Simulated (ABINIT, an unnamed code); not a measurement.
# Excitons of KZnF3 (Pm-3m): kernels and approximations, part 3 of 3

Wanted: excitons and ε₂ of KZnF3 (Pm-3m), with cost.

ABINIT 10.8.3.22 (patched build) and the unnamed code; LDA and many-body steps on it, plane waves. Known limits of the many-body steps: not at the basis limit; d shell near the gap, gap tends to lie low; coarse k mesh; bindings not settled in the k mesh.

So far. Step 9 (Dielectric constant by perturbation theory): The field response gives a mean ε∞ of 2.45, which the model screening below takes as its input. Step 11 (Empty states on the mesh, 4×4×4 mesh, 42 bands): On this mesh the gap is 3.970 eV.

**13. Empty states on the mesh, 4×4×4 mesh, 42 bands**

This step: DFT, LDA, plane waves, norm-conserving pseudopotentials.

run.abi

```
acell 3*1.0 Angstrom
rprim 
  4.050000000000 0.000000000000 0.000000000000
  0.000000000000 4.050000000000 0.000000000000
  0.000000000000 0.000000000000 4.050000000000
ntypat 3
znucl 19 30 9
natom 5
typat 1 2 3 3 3
xred 
  0.000000000000 0.000000000000 0.000000000000
  0.500000000000 0.500000000000 0.500000000000
  0.500000000000 0.500000000000 0.000000000000
  0.000000000000 0.500000000000 0.500000000000
  0.500000000000 0.000000000000 0.500000000000
pp_dirpath "pseudos"
pseudos "K.upf, Zn.upf, F.upf"
ecut 36
ngkpt 4 4 4
nshiftk 1
shiftk 0.11 0.21 0.31
kptopt 3
chksymbreak 0
iscf -2
irdden 1
istwfk *1
nband 42
nbdbuf 4
tolwfr 1e-09
nstep 60
prtvol 0
indata_prefix "in"
outdata_prefix "out"
tmpdata_prefix "tmp"
```

On the command line:

```bash
> abinit run.abi > log
```

Numbers of over 12 decimals in the logs are rounded to 6 here.

Log:

```text
.Version 10.8.3.22 of ABINIT. v10.8.2 released Aug 2026.

 Symmetries : space group Pm -3 m (#221); Bravais cP (primitive cubic)
[... echo of the input left out ...]
== DATASET  1 ==================================================================
-   mpi_nproc: 1, omp_nthreads: -1 (-1 if OMP is not activated)

--- !DatasetInfo
iteration_state: {dtset: 1, }
dimensions: {natom: 5, nkpt: 64, mband: 42, nsppol: 1, nspinor: 1, nspden: 1, mpw: 4659, }
cutoff_energies: {ecut:  36.0, pawecutdg:  -1.0, }
[...]
-0.00278    0.20238    0.37819    0.37839    0.39916    0.46402    0.46419    0.46461
   0.56746    0.57193    0.57628    0.73738    0.75049    0.76173    0.78063    0.78923
   0.85724    0.86238
 prteigrs : prtvol=0 or 1, do not print more k-points.

== END DATASET(S) ==============================================================
================================================================================

 -outvars: echo values of variables after computation  --------
            nband          42
             nkpt          64
          spgroup         221
 [... the other variables as echoed above ...]

 Calculation completed.
```

Numbers from this step:

```
gap                                                           : 3.970 eV
k of the valence top                                          : -0.4725, -0.4475, 0.0775
k of the conduction bottom                                    : 0.0275, 0.0525, 0.0775
least direct gap                                              : 5.583 eV
k points computed                                             : 64
lowest point of the top converged band, above the valence top : 14.47 eV
```

On this mesh the gap is 3.970 eV.

**14. Denser, shifted k mesh (4×4×4)**

This step: Bethe-Salpeter equation on LDA with a scissors shift, plane waves, norm-conserving pseudopotentials.

Edit run.abi of step 13 so:

```diff
@@ -23,10 +23,23 @@
 chksymbreak 0
-iscf -2
+istwfk *1
+occopt 1
+irdwfk 1
+optdriver 99
+bs_calctype 1
+mbpt_sciss 4.378 eV
+bs_loband 12
+nband 28
+bs_exchange_term 1
+bs_coulomb_term 21
+bs_coupling 0
+bs_algorithm 2
+bs_freq_mesh 0 16 0.1 eV
+zcut 0.15 eV
+ecuteps 3
+ecutwfn 18
+inclvkb 2
+mdf_epsinf 2.45
 irdden 1
-istwfk *1
-nband 42
-nbdbuf 4
-tolwfr 1e-09
-nstep 60
-prtvol 0
+bs_haydock_niter 300
+bs_haydock_tol -0.02 0
 indata_prefix "in"
```

On the command line:

```bash
> abinit run.abi > log
```

Log:

```text
.Version 10.8.3.22 of ABINIT. v10.8.2 released Aug 2026.

 Symmetries : space group Pm -3 m (#221); Bravais cP (primitive cubic)
[... echo of the input left out ...]
== DATASET  1 ==================================================================
-   mpi_nproc: 1, omp_nthreads: -1 (-1 if OMP is not activated)

--- !DatasetInfo
iteration_state: {dtset: 1, }
dimensions: {natom: 5, nkpt: 64, mband: 28, nsppol: 1, nspinor: 1, nspden: 1, mpw: 1647, }
cutoff_energies: {ecut:  18.0, pawecutdg:  -1.0, }
[...]
0.1000   1.6378   0.0003   1.4214   0.0001   1.5371   0.0002
   0.2000   1.6380   0.0006   1.4215   0.0002   1.5373   0.0003
[...]
0.8000   1.6439   0.0024   1.4230   0.0006   1.5405   0.0013
   0.9000   1.6455   0.0027   1.4235   0.0007   1.5415   0.0015

== END DATASET(S) ==============================================================
================================================================================

 -outvars: echo values of variables after computation  --------
           etotal      0.0000000000E+00
            nband          28
             nkpt          64
          spgroup         221
 [... the other variables as echoed above ...]

 Calculation completed.
```

Numbers from this step:

| Property | Result |
| --- | --- |
| direct gap of the transition levels | 9.961 eV |
| transitions in the window | 2688 |
| Coulomb term of one mesh cell | 1.032 eV |

**15. First band above the last**

Edit run.abi of step 14 so:

```diff
@@ -18,6 +18,6 @@
 ecut 36
-ngkpt 4 4 4
+ngkpt 2 2 2
 nshiftk 1
-shiftk 0.11 0.21 0.31
-kptopt 3
+shiftk 0 0 0
+kptopt 1
 chksymbreak 0
@@ -29,17 +29,14 @@
 mbpt_sciss 4.378 eV
-bs_loband 12
-nband 28
+bs_loband 28
+nband 27
 bs_exchange_term 1
-bs_coulomb_term 21
+bs_coulomb_term 11
 bs_coupling 0
-bs_algorithm 2
-bs_freq_mesh 0 16 0.1 eV
+bs_algorithm 1
+bs_freq_mesh 0 13 0.1 eV
 zcut 0.15 eV
-ecuteps 3
+ecuteps 3.6
 ecutwfn 18
 inclvkb 2
-mdf_epsinf 2.45
-irdden 1
-bs_haydock_niter 300
-bs_haydock_tol -0.02 0
+irdscr 1
 indata_prefix "in"
```

On the command line:

```bash
> abinit run.abi > log
```

Log:

```text
.Version 10.8.3.22 of ABINIT. v10.8.2 released Aug 2026.

 Symmetries : space group Pm -3 m (#221); Bravais cP (primitive cubic)
================================================================================
 Values of the parameters that define the memory need of the present run
     intxc =       0    ionmov =       0      iscf =       7    lmnmax =       6
     lnmax =       6     mgfft =      30  mpssoang =       3    mqgrid =    3001
     natom =       5  nloc_mem =       1    nspden =       1   nspinor =       1
    nsppol =       1      nsym =      48    n1xccc =    2501    ntypat =       3
    occopt =       1   xclevel =       1
-    mband =          27        mffmem =           1         mkmem =           4
       mpw =        1654          nfft =       27000          nkpt =           4
================================================================================
  Rough estimation (10% accuracy) of disk space for files :
================================================================================

--------------------------------------------------------------------------------
------------- Echo of variables that govern the present computation ------------
--------------------------------------------------------------------------------
 -outvars: echo values of preprocessed input variables --------
            acell      1.8897261259E+00  1.8897261259E+00  1.8897261259E+00 Bohr

     bs_algorithm           1
     bs_freq_mesh      0.00000000E+00  4.77741188E-01  3.67493222E-03 Hartree
        bs_loband          28
      chksymbreak           0
             ecut      1.80000000E+01 Hartree
          ecuteps      3.60000000E+00 Hartree
          ecutwfn      1.80000000E+01 Hartree
-          fftalg         112
           irdscr           1
[...]
4)     5.00000000E-01  5.00000000E-01  5.00000000E-01       0.12500

 Together with 48 symmetry operations and time-reversal symmetry
 yields     8 points in the full Brillouin Zone.

 vcoul_init : cutoff-mode = AUXILIARY_FUNCTION
 q-points for optical limit:   1
     1)      0.000010    0.000020    0.000030
 setmesh: FFT mesh size selected  =    24x   24x   24
          total number of points  =        13824

 ==== Fundamental parameters for the solution of the Bethe-Salpeter equation: ====
 Algorithm: Direct diagonalization.
 Dimension of the v, W matrices,  npweps  = 147
 Cutoff for the wavefunctions,    npwwfn  = 1647
 Number of k-points in the IBZ,   nkibz   = 4
 Highest empty band included,     nband   = 27
 === Spin UP ===
 Number of resonant transitions          0
 Lowest occupied state                   28
 Highest occupied state                  25
 Lowest unoccupied state                 26
 Highest unoccupied state                27
 Minimum frequency [eV]           Emin    =   0.00
 Maximum frequency [eV]           Emax    =  13.00
 Frequency step [eV]              dE      =   0.10
 Lorentzian broadening [eV]       eta     =   0.15
 RPA L0 with KS energies and KS wavefunctions
 Scissors operator energy [eV] =          4.38
 Local fields effects (v term) included
 Excitonic effects (W term) included
 Full W_GG' included
 W is read from an external SCR file
 Resonant-only calculation (Hermitian case)

 Calculating epsilon_Macro(q-->0,w), along the following directions:
 q = (  1.218075  0.000000  0.000000) [r.l.u.]
 q = (  0.000000  1.218075  0.000000) [r.l.u.]
 q = (  0.000000  0.000000  1.218075) [r.l.u.]
 q = (  1.218075  0.000000  0.000000) [r.l.u.]
 q = (  0.000000  1.218075  0.000000) [r.l.u.]
 q = (  0.000000  0.000000  1.218075) [r.l.u.]
 Number of electrons calculated from density =   49.7645; Expected =   50.0000
 average of density, n =  0.111009
 r_s =    1.2908
 omega_plasma =   32.1392 [eV]

. Writing resonant excitonic Hamiltonian on file out_BSR; file size=   0.00 [Gb].

--- !ERROR
message: |
    Wrong number of transitions: my_hsize= 0

--- from the log ---
Wrong number of transitions: my_hsize= 0
```

The run stopped with an error.

The program's words: Wrong number of transitions: my_hsize= 0

The fault put into this input: a window without a filled band.

**16. The runs together**

```tsv
run	mesh	transitions	broadening (eV)	direct gap (eV)	lowest state (eV)	binding (eV)	mesh cell's term (eV)	tallest peak (eV)	height
excitons	2×2×2	336	0.15	9.811	7.757	2.055	2.127	7.80	6.00
triplet (no exchange term)	2×2×2	128	0.15	9.811	7.750	2.061	2.127	-	-
beyond Tamm-Dancoff	2×2×2	128	0.15	9.811	7.790	2.021	2.127	7.80	5.49
RPA with local fields (no direct term)	2×2×2	336	0.15	9.811	-	-	-	9.80	3.89
model screening	2×2×2	336	0.15	9.811	-	-	2.065	7.80	6.26
denser, shifted k mesh (4×4×4)	4×4×4	2688	0.15	9.961	-	-	1.032	8.70	5.56
denser, shifted k mesh (4×4×4)	4×4×4	2688	0.15	9.961	-	-	1.032	8.70	5.56
```

**17. Summary of results**

```json
{
  "excitons": "lowest state 7.757 eV (not settled in the k mesh)",
  "triplet (no exchange term)": "lowest state 7.750 eV (not settled in the k mesh)",
  "beyond Tamm-Dancoff": "lowest state 7.790 eV (not settled in the k mesh)",
  "RPA with local fields (no direct term)": "tallest peak 9.8 eV",
  "model screening": "tallest peak 7.8 eV",
  "denser, shifted k mesh (4×4×4)": "tallest peak 8.7 eV"
}
```

What this shows: On the 2×2×2 mesh the lowest exciton lies at 7.757 eV, 2.055 eV below the direct gap; one cell of the mesh carries a screened Coulomb term of 2.13 eV, so this binding is not shown settled. The rigid shift leaves the direct gap +0.23 eV from the G0W0 value, so all exciton energies with it are off by about as much; bindings are little touched. Triplet (no exchange term), against «excitons (2×2×2)»: the lowest state moves by −0.006 eV (keys changed: bs_loband, nband, bs_exchange_term and bs_freq_mesh). Triplets are dark. Beyond Tamm-Dancoff, against «excitons (2×2×2)»: the lowest state moves by +0.033 eV (keys changed: bs_loband, nband, bs_coupling and bs_freq_mesh). RPA with local fields (no direct term), against «excitons (2×2×2)»: the tallest peak goes from 7.80 eV to 9.80 eV (keys changed: bs_coulomb_term, bs_algorithm, bs_haydock_niter and bs_haydock_tol). Model screening, against «excitons (2×2×2)»: the tallest peak stays (keys changed: bs_coulomb_term, bs_algorithm, irdscr, mdf_epsinf, irdden, bs_haydock_niter and bs_haydock_tol). Denser, shifted k mesh (4×4×4), against «model screening (2×2×2)»: the tallest peak goes from 7.80 eV to 8.70 eV (keys changed: ngkpt, shiftk, kptopt and ecuteps). Denser, shifted k mesh (4×4×4), against «denser, shifted k mesh (4×4×4)»: the tallest peak stays. For «beyond Tamm-Dancoff» the program prints the energy to 0.01 eV alone, so further digits and smaller shifts mean nothing. A rigid shift treats all transitions alike. In the G0W0 table the openings from the upper filled bands to the empty bands at the same k run from +4.15 to +4.75 eV (median +4.48), where the shift is +4.38 eV, so peaks stand off by such differences. Lines within a few meV of each other can be one level split by numerical noise, or distinct levels. Screening is static and electronic alone, and only transitions inside the band window count. The 2×2×2 mesh is coarse for this cell, which bears on the long-range parts of exchange and screening. A d shell, filled or nearly so, lies near the gap. One-shot GW converges very slowly in bands there, not always from below, and on a semilocal start the gap tends to come out low; starts rich in exact exchange can overshoot instead.

[Paths, hosts, dates, memory and timing lines, banners, echoed tables and standing remarks are left out of the program output.]

[Logs are printed without paths, hosts, clocks, repeated set-up lines and the standing remarks that a program may print on its own settings, such as how far it seeks lower states.]

[Runs of the session that timed out or met a known fault of the program may be left out.]

[Hosts, paths, dates, database ids (printed as entryN), source tags and the programs' standing remarks are cut or masked in the printed files.]

[G0W0 gaps are taken among the corrected bands and points alone; a level outside them can change the order at an edge.]

[Where the unnamed code stands beside ABINIT at settings called matched, ABINIT's density can come from a denser mesh and the files from another edition; pairs whose starting gaps differed by over 0.03 eV were left out, so agreement reads better than it is.]
